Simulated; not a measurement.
## The AlP/InP superlattice along [001]: levels across the interface

How do the two sides of the AlP/InP superlattice along [001] line up? Spin–orbit coupling is left out of the bands throughout.

Main program and level: unnamed code; DFT, LDA, plane-wave PAW, default files, scalar-relativistic.

This is a report of a sequence of runs, with most program output left out.

### Step 1. Set-up

The cell holds 16 atoms: 4 Al, 8 P and 4 In. Its edges and angles: a = 4.144 Å, b = 4.144 Å, c = 21.722 Å, α = 90.0°, β = 90.0°, γ = 90.0°. It derives from AlP and InP. How the cell was made: superlattice; lower half AlP; upper half InP; 8 atomic planes a side; in-plane lattice 5.861 Å as the cubic edge; in-plane lattice (Å): 5.861. The structure's axis is c.

### Step 2. Relaxing the atoms

Atoms near a foreign or missing neighbour move off the ideal sites, so they are relaxed first.

input.yaml

```yaml
crystal:
  lattice:
    - [4.1443528445, 0.0, 0.0]
    - [0.0, 4.1443528445, 0.0]
    - [0.0, 0.0, 21.722]
  atoms:
    - { symbol: Al, position: [0.0, 0.0, 0.0] }
    - { symbol: P, position: [0.5, 0.0, 0.0575453457] }
    - { symbol: Al, position: [0.5, 0.5, 0.1150906915] }
    - { symbol: P, position: [0.0, 0.5, 0.1726360372] }
    - { symbol: Al, position: [0.0, 0.0, 0.2301813829] }
    - { symbol: P, position: [0.5, 0.0, 0.2877267287] }
    - { symbol: Al, position: [0.5, 0.5, 0.3452720744] }
    - { symbol: P, position: [0.0, 0.5, 0.4028174201] }
    - { symbol: In, position: [0.0, 0.0, 0.4603627659] }
    - { symbol: P, position: [0.5, 0.0, 0.5278174201] }
    - { symbol: In, position: [0.5, 0.5, 0.5952720744] }
    - { symbol: P, position: [0.0, 0.5, 0.6627267287] }
    - { symbol: In, position: [0.0, 0.0, 0.7301813829] }
    - { symbol: P, position: [0.5, 0.0, 0.7976360372] }
    - { symbol: In, position: [0.5, 0.5, 0.8650906915] }
    - { symbol: P, position: [0.0, 0.5, 0.9325453457] }
kpoints:
  mp_grid: { grid: [6, 6, 2] }
scf:
  occupations: { method: fermi_dirac, width: 0.02 }
  n_extra_bands: 16
hamiltonian:
  xc: lda
  pseudopotentials: { kind: paw }
output:
  forces: true
relax:
  f_tol: 0.03
  max_steps: 40
  cell: { fix: [a, b, angles] }
```

The run is started by

```sh
$ dft run input.yaml --threads 3 --pin off --max-ram 8192MiB --backend cpu --events-out ev --progress --plain --runs-dir out
```

The job ended after 87 s (3 threads of Intel Xeon at 2.80GHz (Skylake/Cascade Lake), shared host; peak memory 1 GiB; 3 min of CPU time).

Step by step:

```tsv
step	energy less that of the first step (eV)	largest force component (eV/Å)	pressure (GPa)	volume (Å³)
1	0.0000	1.4145	-3.24	373.09
2	-0.3109	0.3976	-2.54	367.30
3	-0.3284	0.0292	-2.61	367.63
4*	-0.3273	0.0292	-2.61	367.63
```

Relaxation steps marked * repeat the geometry before them on a plane-wave basis chosen anew for their cell, so energy and pressure can jump there.

Forces are held to the 4 operations that the run works with; a distortion that breaks them can't arise in this run.

```tsv
cell as run	before	after	change
a (Å)	4.144	4.144	+0.0 %
b (Å)	4.144	4.144	+0.0 %
c (Å)	21.722	21.404	-1.5 %
volume (Å³/atom)	23.32	22.98	-1.5 %
```

The atoms that moved most (Å, as changes of fractional coordinates times the final cell):

```tsv
atom	dx	dy	dz	length
P16	0.000	0.000	0.128	0.128
P8	0.000	0.000	-0.128	0.128
In15	0.000	0.000	0.113	0.113
P14	0.000	0.000	0.110	0.110
Al3	0.000	0.000	-0.109	0.109
In13	0.000	0.000	0.109	0.109
Al7	0.000	0.000	-0.109	0.109
Al5	0.000	0.000	-0.108	0.108
```

Numbers from this step:

| Property | Result |
| --- | --- |
| free energy | -29693.7105 eV |
| Fermi energy | 6.386 eV |
| gap by band count | 0.7938 eV |
| symmetry operations | 4 |
| pressure | -2.615 GPa |

The relaxation ends with a largest force component of 0.029 eV/Å.

### Step 3. Bands by layer

The main run: states along the in-plane path, weighed by the side they lie on, with the projected DOS and the planar potential.

input.yaml

```yaml
crystal:
  lattice:
    - [4.1443528445, 0.0, 0.0]
    - [0.0, 4.1443528445, 0.0]
    - [0.0, 0.0, 21.4039588263]
  atoms:
    - { symbol: Al, position: [0.0, 0.0, -0.0048405557] }
    - { symbol: P, position: [0.5, 0.0, 0.0525197413] }
    - { symbol: Al, position: [0.5, 0.5, 0.1099829382] }
    - { symbol: P, position: [0.0, 0.5, 0.1675845637] }
    - { symbol: Al, position: [0.0, 0.0, 0.2251271971] }
    - { symbol: P, position: [0.5, 0.0, 0.2827403886] }
    - { symbol: Al, position: [0.5, 0.5, 0.3401833756] }
    - { symbol: P, position: [0.0, 0.5, 0.3968245368] }
    - { symbol: In, position: [0.0, 0.0, 0.4650714296] }
    - { symbol: P, position: [0.5, 0.0, 0.532773094] }
    - { symbol: In, position: [0.5, 0.5, 0.6002004477] }
    - { symbol: P, position: [0.0, 0.5, 0.6677547947] }
    - { symbol: In, position: [0.0, 0.0, 0.7352703244] }
    - { symbol: P, position: [0.5, 0.0, 0.8027843324] }
    - { symbol: In, position: [0.5, 0.5, 0.8703819863] }
    - { symbol: P, position: [0.0, 0.5, 0.9385435322] }
kpoints:
  mp_grid: { grid: [6, 6, 2] }
scf:
  occupations: { method: fermi_dirac, width: 0.02 }
  n_extra_bands: 19
hamiltonian:
  xc: lda
  pseudopotentials: { kind: paw }
output:
  forces: true
  stress: true
  write_potential: true
  volumetric_format: []
  dos:
    projected: true
    de: 0.05
    e_range: [-30, 12]
    nscf_kmesh: { grid: [10, 10, 2] }
    method: { smearing: { sigma: 0.1, scheme: gaussian } }
  eigenstates:
    kpoints:
      - [0.5, 0.5, 0.0]
      - [0.46428571, 0.46428571, 0.0]
      - [0.42857143, 0.42857143, 0.0]
      - [0.39285714, 0.39285714, 0.0]
      - [0.35714286, 0.35714286, 0.0]
      - [0.32142857, 0.32142857, 0.0]
      # [... 26 more points ...]
      - [0.5, 0.4, 0.0]
      - [0.5, 0.45, 0.0]
    e_range: [-8.0, 6.0]
    unfold:
      supercell_matrix: [[1, 0, 0], [0, 1, 0], [0, 0, 1]]
      layers: { axis: 3, edges: [0.11264, 0.29018, 0.60273, 0.79018] }
```

Wall time 1.7 min (3 threads); peak memory 1.5 GiB.

This step gave:

```
gap on the k-mesh                              : 0.7938 eV
zero of energy                                 : valence-band maximum
share of occupied states in no projected shell : 0.0038 of the occupied states in the window
```

A(k,E), total over k along the path and E. Zero: valence-band maximum.

Ten even steps from '0' (0.0 eV⁻¹) to '9' (14.3 eV⁻¹), each cell a mean:
```
00322235742123443543322224686344300
44223345566454344221000000023400244
53234453664422222221111112233222125
35533211034354444434222344444575543
01211100002332223344555322200002210
21000000000223332111101221000000012
00000000000002321000000000000000000
00000000000000000000000000000000000
00000000012343344432000000000000000
00000002453224343233444443200000000
00000265214532312234655434664100000
00247842432036465433233698534574100
67773222024632235323344201555457996
98523223544333434453200122134533679
32332333442232123113121000000234323
00012234202200000200201000000000000
00000220220011111021020122100000000
00003323222100000122212311123200000
44674432211111111112244355567699744
64211000000000000000000122100000246
00000000000000000000000000000000000
00000000000000000000000000000000000
```
Columns: k along the path (Å⁻¹) from 0 to 2.59; rows upwards: E (eV) from -7.30 to 4.25.

A(k,E), AlP middle over k along the path and E. Zero: valence-band maximum.

Values in eV⁻¹, 12 rows by 16 columns, each cell a mean:
```
0.66 0.74 0.88 1.97 1.62 1.16 1.16 1.20 0.89 1.00 0.97 1.16 1.51 1.00 0.65 0.68
0.89 0.74 0.95 0.86 1.17 0.77 0.69 0.73 0.81 0.37 0.35 0.55 1.33 1.14 0.86 0.81
0.63 0.56 0.27 0.07 0.54 0.84 0.59 0.66 0.80 1.11 1.12 0.96 0.20 0.19 0.56 0.59
0.04 0.02 0.02 0.02 0.03 0.54 1.05 0.78 0.31 0.07 0.05 0.05 0.02 0.02 0.02 0.04
0.02 0.02 0.02 0.04 0.31 0.47 0.32 0.43 0.42 0.13 0.05 0.05 0.03 0.02 0.02 0.02
0.03 0.05 0.43 1.09 0.92 1.02 1.07 0.86 0.89 1.22 1.02 0.66 0.90 0.36 0.04 0.03
1.23 1.56 1.41 0.78 0.85 0.97 1.07 1.21 0.89 1.07 1.76 2.19 1.29 1.37 1.67 1.30
1.65 0.85 0.58 0.68 1.19 1.20 1.48 1.40 1.28 0.73 0.21 0.26 0.83 1.19 1.03 1.66
0.21 0.64 0.89 1.21 0.81 0.45 0.24 0.41 0.44 0.44 0.25 0.07 0.05 0.10 0.43 0.20
0.11 0.52 1.01 0.90 0.62 0.39 0.29 0.40 0.68 0.86 0.79 1.25 1.27 1.06 0.29 0.11
1.52 1.03 0.47 0.12 0.04 0.04 0.04 0.04 0.04 0.19 0.57 0.54 0.45 0.64 1.37 1.53
0.03 0.02 0.01 0.01 0.01 0.01 0.01 0.01 0.01 0.01 0.01 0.02 0.02 0.02 0.02 0.03
```
Columns: k along the path (Å⁻¹) from 0 to 2.59; rows upwards: E (eV) from -7.30 to 4.25.

A(k,E), InP middle over k along the path and E. Zero: valence-band maximum.

Ten even steps from '0' (0.01 eV⁻¹) to '9' (2.83 eV⁻¹), each cell a mean:
```
00212222632133444554100002574345200
34323333255332123220000000013400243
53234454645422223200000001212222125
45533211013564545434332333244565644
01111100000223333343333111200002210
11000000000002221000000110000000011
00000000000000000000000000000000000
00000000000000000000000000000000000
00000000002355455442100000000000000
00000002343212333233455543100000000
00000144213431211223556556864100000
00136642431036565433221233445552000
47872222025743346311112100135558984
98533335653100000342100122222544779
11233322220011111013121000000011101
00000022101100000100300000000000000
00000210120001010011020011000000000
00012212011000000011102301112100000
24664433221111111123355355667699832
64211000000000000000000122100000136
00000000000000000000000000000000000
00000000000000000000000000000000000
```
Columns: k along the path (Å⁻¹) from 0 to 2.59; rows upwards: E (eV) from -7.30 to 4.25.

Peaks of A(k,E) at the labelled points: for each region the eleven nearest the zero at most, each over 6 % of that point's highest, less those above the energy where the solved bands run out; weight and spread sum the levels within three half widths or 0.3 eV, so near peaks share levels. Peaks of the spectral function, the first 40 of 87 rows:

```tsv
point	weight on	E (eV)	A (1/eV)	weight near the peak	rms spread of levels (eV)
M	total	-3.33	13.57	4	0.117
M	total	-3.11	13.2	4	0.117
M	total	-2.69	44.93	8	0.022
M	total	-2.15	24.62	4	0.012
M	total	1.55	12.54	2	0.002
M	total	2.29	13.12	2	0.002
M	total	2.77	25.22	4	0.006
M	total	3.31	13.28	4	0.108
M	total	3.53	13.46	4	0.108
M	AlP middle	-3.33	4.427	1.224	0.116
M	AlP middle	-3.11	3.6	1.224	0.116
M	AlP middle	-2.69	4.932	0.859	0.022
M	AlP middle	-2.15	6.18	1.012	0.011
M	AlP middle	1.55	2.636	0.421	0.002
M	AlP middle	2.29	1.598	0.24	0.002
M	AlP middle	2.77	4.202	0.663	0.005
M	AlP middle	3.31	1.233	0.722	0.091
M	AlP middle	3.53	3.602	0.722	0.091
M	InP middle	-3.33	0.751	0.286	0.112
M	InP middle	-3.09	1.346	0.286	0.112
M	InP middle	-2.69	12.44	2.036	0.011
M	InP middle	-2.15	2.781	0.44	0.011
M	InP middle	1.55	1.944	0.308	0.002
M	InP middle	2.29	3.023	0.463	0.002
M	InP middle	2.77	5.09	0.801	0.004
M	InP middle	3.31	3.358	0.763	0.101
M	InP middle	3.53	1.737	0.763	0.101
Γ	total	-1.69	14.59	6	0.17
Γ	total	-1.49	8.923	4	0.127
Γ	total	-1.41	8.541	4	0.127
Γ	total	-0.95	13.58	4	0.108
Γ	total	-0.75	13.37	4	0.108
Γ	total	-0.15	13.61	3	0.067
Γ	total	-0.01	8.059	3	0.067
Γ	total	0.79	7.368	2	0.073
Γ	total	0.93	7.482	3	0.175
Γ	total	1.21	7.263	4	0.224
Γ	total	1.47	12.53	3	0.126
Γ	AlP middle	-1.85	2.594	0.682	0.082
Γ	AlP middle	-1.69	2.318	1.087	0.187
```

The DOS has structure finer than the step of the table below, so its rows give means over 1 eV, whole bins alone (the curve runs from -16.1 to 4.02 eV). Peaks (eV: height): total -14.0: 122, -5.6: 16.4; P 3p -5.6: 8.04, -1.8: 10.3, -1.3: 9.52, 2.8: 3.18; P 3s -14.3: 1.52, -9.7: 7.45, 2.7: 1.66; Al 3p -9.7: 1.94, -5.5: 0.669, -1.8: 1.89, 2.7: 2.22; In 5p -9.2: 1.69, -5.6: 0.764, -2.1: 1.90, 2.7: 2.30.

The DOS by E, zero at the valence-band maximum; means over each step; 7 of 8 lines; values in states/eV/cell:

```tsv
E (eV)	total	P 3p	P 3s	Al 3p	In 5p	In 5s	Al 3s
-15	0.0264	3.6e-5	0.00136	4.1e-6	2.6e-4	3.0e-5	0
-14	40.0	0.246	0.372	0.0131	0.0714	0.0148	0.00373
-13	0	0	0	0	0	0	0
-12	0.176	0.00204	0.0917	0.00884	0.00470	0.0206	0.0473
-11	3.24	0.0981	1.63	0.412	0.262	0.360	0.424
-10	9.12	0.211	5.30	1.41	0.939	0.556	0.466
-9	3.46	0.0369	2.18	0.245	0.684	0.107	0.0300
-8	0	0	0	0	0	0	0
-7	0	0	0	0	0	0	0
-6	4.29	2.12	0.0977	0.172	0.195	1.17	0.497
-5	7.54	3.80	0.489	0.436	0.309	1.13	1.30
-4	3.57	1.95	0.341	0.476	0.178	0.311	0.275
-3	9.54	5.85	0.269	1.49	1.34	0.243	0.252
-2	12.7	8.69	0.207	1.57	1.74	0.199	0.172
-1	9.22	7.05	0.0857	0.698	1.10	0.0720	0.0581
0	1.11	0.942	0.00660	0.0324	0.0979	0.00308	0.00337
1	0.465	0.0593	0.0516	0.183	0.0205	0.0207	0.0842
2	6.28	1.04	0.996	1.28	0.940	0.745	0.651
3	10.7	2.40	1.19	1.73	1.60	1.30	0.959
```

Sums over each group's atoms; a table of it gives point samples, which can step over narrow peaks. Table of DOS of the group by E, zero at the valence-band maximum; 7 of 16 lines; values in states/eV:

```tsv
E (eV)	other atoms: P 3p	other atoms: P 3s	other atoms: Al 3p	other atoms: In 5p	AlP middle: P 3p	InP middle: P 3p	other atoms: In 5s
-15	0	0	0	0	0	0	0
-14	0.525	0.159	0.0220	0.0385	6.9e-6	0.187	0.00822
-13	0	0	0	0	0	0	0
-12	1.6e-5	0.00142	5.6e-5	4.8e-5	2.1e-6	1.5e-6	3.2e-4
-11	0.0770	1.24	0.308	0.207	0.0158	0.00988	0.288
-10	0.179	4.09	1.14	0.671	0.0271	0.0281	0.449
-9	0.00890	0.991	0.0658	0.369	4.5e-4	0.00168	0.0217
-8	0	0	0	0	0	0	0
-7	0	0	0	0	0	0	0
-6	0.364	0.00865	0.0240	0.0230	0.0640	0.0523	0.181
-5	2.76	0.398	0.307	0.223	0.600	0.270	0.749
-4	0.992	0.248	0.143	0.0834	0.189	0.150	0.209
-3	4.73	0.263	1.14	1.14	0.779	0.752	0.230
-2	6.91	0.139	1.30	1.39	1.26	1.13	0.136
-1	5.44	0.0644	0.476	0.844	0.796	0.951	0.0498
0	0.271	0.00125	0.00479	0.0233	0.0306	0.0646	6.3e-4
1	0.0366	0.0294	0.130	0.0104	0.0162	4.4e-4	0.00993
2	0.708	0.749	0.991	0.667	0.100	0.105	0.500
3	1.85	0.917	1.20	1.25	0.255	0.462	1.06
```

Simulated valence spectra by photon energy, shown to 13 eV, since a deeper line would dwarf them at some energies; the 100 % can be that line's tail at the edge; this run's widths, added to any smearing of the DOS itself: Gaussian 0.15 eV, Lorentzian 0.2 eV plus 0.03 an eV of depth. The intensity by binding energy, zero at the valence-band maximum; values in % of the maximum within 13 eV:

```tsv
binding energy (eV)	21.2 eV	150 eV	250 eV	1486.7 eV	9251.7 eV
-1.0	1.79	1.91	2.31	1.09	0.773
-0.5	3.05	3.18	3.62	1.43	1.02
0.0	10.5	10.7	11.2	3.12	2.01
0.5	40.4	40.6	41.0	9.74	6.21
1.0	77.1	76.6	76.8	18.1	13.1
1.5	92.5	91.9	92.1	22.4	18.7
2.0	98.3	98.3	98.4	24.4	22.2
2.5	82.9	83.4	84.2	22.9	24.4
3.0	70.0	71.9	73.1	21.1	24.1
3.5	45.2	50.9	52.1	15.9	19.7
4.0	23.4	29.6	31.8	12.7	19.6
4.5	26.0	34.2	37.1	16.0	27.5
5.0	41.5	53.9	58.1	24.8	46.7
5.5	56.8	73.2	78.8	35.2	81.9
6.0	17.5	22.6	25.4	12.5	26.9
6.5	4.71	6.52	8.54	5.44	7.63
7.0	2.64	4.10	6.28	4.85	5.15
7.5	2.06	3.77	6.34	5.44	5.17
8.0	2.16	4.69	7.95	7.06	6.81
8.5	3.41	8.45	13.3	11.5	12.4
9.0	11.2	28.7	40.1	32.7	41.5
9.5	22.3	64.9	85.5	66.2	91.6
10.0	20.7	65.2	84.9	64.4	91.2
10.5	13.8	42.5	58.2	46.1	62.3
11.0	7.84	26.8	41.3	35.8	42.5
11.5	-	14.1	29.8	30.4	25.7
12.0	-	5.87	26.9	33.3	16.1
12.5	-	4.15	39.4	52.6	19.2
```

Maxima picked by a test of local sharpness, so broad peaks and shoulders can be missing; peaks within 0.45 eV of a curve's cut are left out. Valence peaks, by row:

```tsv
photon energy (eV)	binding energy (eV)	height (% of the maximum within 13 eV)	main shell	its share (%)
21.2	9.655	23.27	P 3s	42.95
21.2	5.455	57.45	P 3p	80.24
21.2	1.855	100	P 3p	82.52
150	14.05	36.69	In 4d	81.36
150	9.755	71.63	P 3s	84.39
150	5.455	73.97	P 3p	67.61
150	1.855	100	P 3p	89.51
250	14.05	799.6	In 4d	99.06
250	9.705	93.09	P 3s	76.65
250	5.455	79.56	P 3p	60.42
250	1.855	100	P 3p	86.03
1487	14.05	1112	In 4d	99.64
1487	9.705	70.89	P 3s	69.23
1487	5.505	35.55	In 5s	40.07
1487	2.055	24.46	P 3p	49.53
9252	14.05	346.6	In 4d	98.23
9252	9.705	100	P 3s	74.87
9252	5.555	83.63	In 5s	78.65
9252	3.055	24.26	In 5s	34.47
9252	2.405	24.9	In 5p	35.46
```

The planar mean, electrostatic potential oscillates, so the rows of the table below give means over windows of 1 Å about each position, cut where the curve ends. Its maxima inside the range that stand out by 2 % of the span (Å: eV): 2.4: -0.989, 4.8: -1.00, 7.3: -0.999, 9.2: -2.28, 10.7: -2.30, 12.0: -2.37, 13.7: -2.37, 15.0: -2.35, 16.5: -2.33, 17.8: -2.32, 19.3: -2.37. Its minima: 1.2: -5.28, 3.6: -5.29, 6.1: -5.28, 8.5: -5.04, 10.0: -4.44, 11.4: -4.69, 12.8: -4.41, 14.3: -4.70, 15.8: -4.43, 17.2: -4.67, 18.6: -4.43, 20.1: -5.01.

From the valence-band maximum. Table of planar mean, electrostatic potential by z; means over each step:

z (Å), planar mean, electrostatic potential (eV) and a bar from the least value:
```
        0      -1.75 ############################
        1      -4.53 #
        2      -1.99 ##########################
        3      -3.06 ###############
        4      -3.74 ########
        5      -1.56 ##############################
        6      -4.59 
        7      -1.80 ############################
        8      -3.37 ############
        9      -3.36 ############
       10      -3.92 #######
       11      -3.44 ###########
       12      -3.22 ##############
       13      -3.84 #######
       14      -3.63 ##########
       15      -3.15 ##############
       16      -3.68 #########
       17      -3.80 ########
       18      -3.17 ##############
       19      -3.49 ###########
       20      -4.21 ####
       21      -2.15 ########################
```

The intensity has structure finer than the step of the table below, so its rows give means over 1 eV, whole bins alone (the curve runs from -16.1 to 1.42 eV). Peaks (eV: height): Al K-beta -9.9: 71.5, -2.1: 100.0; Al K-beta, E along x -9.9: 79.8, -2.3: 105; Al K-beta, E along y -9.9: 79.9, -2.3: 105; Al K-beta, E along z -9.9: 54.9, -2.0: 91.6; Al L2,3 -10.2: 27.9, -5.4: 99.9.

Shapes are the site's partial DOS without matrix elements, which overweights lines from ligand s bands. The intensity by emission energy less the core level's binding energy, zero at the valence-band maximum; means over each step; 7 of 10 lines; values in % of the unpolarised maximum:

```tsv
emission energy less the core level's binding energy (eV)	Al K-beta	Al K-beta, E along x	Al K-beta, E along y	Al K-beta, E along z	Al L2,3	P K-beta	P K-beta, E along x
-15	1.09	1.19	1.19	0.909	0.228	0.876	0.879
-14	1.88	2.05	2.05	1.56	0.472	1.98	2.00
-13	2.66	2.89	2.89	2.21	0.711	0.933	0.949
-12	7.39	8.01	8.02	6.13	4.92	0.916	0.935
-11	30.0	32.6	32.7	24.7	21.7	1.82	1.87
-10	64.1	71.1	71.2	50.1	23.8	2.72	2.76
-9	28.1	29.8	29.8	24.6	4.38	2.10	2.14
-8	6.42	6.81	6.81	5.65	1.04	2.42	2.53
-7	4.89	5.14	5.14	4.38	1.56	5.24	5.59
-6	15.4	16.0	16.0	14.2	31.2	26.3	28.5
-5	28.4	28.5	28.5	28.2	69.4	41.8	43.8
-4	40.8	41.4	41.4	39.7	18.6	36.0	37.2
-3	89.5	95.3	95.3	77.9	15.3	69.3	71.8
-2	94.6	98.8	98.8	86.2	10.4	95.8	95.3
-1	49.2	48.9	48.8	50.0	3.82	78.0	71.4
0	9.99	9.93	9.92	10.1	0.440	23.2	20.2
```

Sums over each group's atoms; left-over states aren't shared out by site. Site centres, by row:

```tsv
group	element	shell	occupied states	centre of occupied part (eV)	centre up to the window's top (eV)
AlP middle	P	3s	1.368	-9.317	-7.055
AlP middle	P	3p	3.948	-2.875	-2.194
AlP middle	Al	3s	0.8839	-6.209	-2.783
AlP middle	Al	3p	1.742	-4.926	-1.686
InP middle	P	3s	1.402	-9.221	-6.812
InP middle	P	3p	3.802	-2.827	-1.897
InP middle	In	5s	1.048	-6.19	-2.844
InP middle	In	5p	1.728	-4.58	-1.972
InP middle	In	4d	9.977	-13.94	-13.93
other atoms	Al	3s	2.643	-6.243	-2.858
other atoms	Al	3p	5.22	-4.956	-1.765
other atoms	P	3s	8.307	-9.274	-6.96
other atoms	P	3p	23.25	-2.855	-2.047
other atoms	In	5s	3.148	-6.176	-2.842
other atoms	In	5p	5.192	-4.564	-1.916
other atoms	In	4d	29.93	-13.95	-13.93
```

Window up to 4.0 eV. Shell moments, by row:

```tsv
element	shell	occupied states an atom	centre of occupied part (eV)	rms width of occupied part (eV)	centre up to the window's top (eV)	rms width up to the window's top (eV)
Al	3s	0.8818	-6.235	2.848	-2.839	4.944
Al	3p	1.741	-4.949	3.535	-1.745	4.771
P	3s	1.385	-9.273	2.4	-6.953	5.214
P	3p	3.875	-2.854	2.012	-2.046	2.767
In	5s	1.049	-6.18	2.661	-2.842	4.845
In	5p	1.73	-4.568	3.602	-1.93	4.653
In	4d	9.977	-13.95	1.005	-13.93	1.123
```

Table of broadened DOS, unweighted empty DOS by E, zero at the valence-band maximum; read off at these points:

```tsv
E (eV)	broadened DOS, unweighted empty DOS (states/eV/cell)
-0.93	0
-0.73	0
-0.63	0
-0.43	0
-0.33	0
-0.13	0
-0.03	4.5e-5
0.17	9.4e-4
0.27	0.00334
0.47	0.0257
0.57	0.0563
0.77	0.180
0.87	0.273
1.07	0.530
1.17	0.716
1.37	1.32
1.47	1.79
1.67	3.10
1.77	3.93
1.97	5.92
2.07	7.00
2.27	9.08
2.37	10.0
2.57	11.7
2.67	12.2
2.77	12.3
2.87	11.9
2.97	11.2
3.17	9.48
3.27	8.77
3.47	8.23
```

Recipe: projected DOS times atomic cross section and asymmetry factor (linear light, 0° from the polarisation), occupied states only, Fermi edge at 300 K, a Lorentzian width of 0.2 eV growing by 0.03 eV per eV of binding energy, and a resolution of 0.15 eV. Curves are cut 10 eV under the photon energy, above any shell that the free atom's threshold puts out of reach, or at the lower edge of the window: 11.2 eV at 21.2 eV, 16.1 eV at 150 eV, 16.1 eV at 250 eV, 16.1 eV at 1486.7 eV and 16.1 eV at 9251.7 eV. Matrix elements of the solid and inelastic losses aren't modelled, nor non-dipole terms, which matter above 3 keV.

Share of each shell in the spectrum's area (%), by photon energy:

```tsv
shell	21.2 eV	150 eV	250 eV	1486.7 eV	9251.7 eV
Al 3s	3.6	4.0	1.8	1.1	2.8
Al 3p	0.8	4.5	1.6	0.2	0.0
P 3s	5.3	24.4	11.0	7.4	22.4
P 3p	73.7	57.4	21.2	3.0	1.1
In 5s	0.0	2.8	1.5	1.9	16.7
In 5p	16.5	0.7	0.7	1.3	5.1
In 4d	0.0	6.1	62.2	85.1	51.8
```

Regions along c: AlP middle from 2.4 to 6.2 Å, InP middle from 12.9 to 16.9 Å.

The largest force component on a free atom is 0.029 eV/Å, so the atoms are at rest for these settings too.

(Continued in part 2 of 2.)

[Logs are printed without paths, hosts, clocks, repeated set-up lines and the standing remarks that a program may print on its own settings, such as how far it seeks lower states.]

[Hosts, paths, dates, database ids (printed as entryN), source tags and the programs' standing remarks are cut or masked in the printed files.]

[Maps of the electrostatic potential energy from the program leave out the sawtooth potential of an applied field or a dipole correction, so their vacuum need not be flat; work functions include it.]
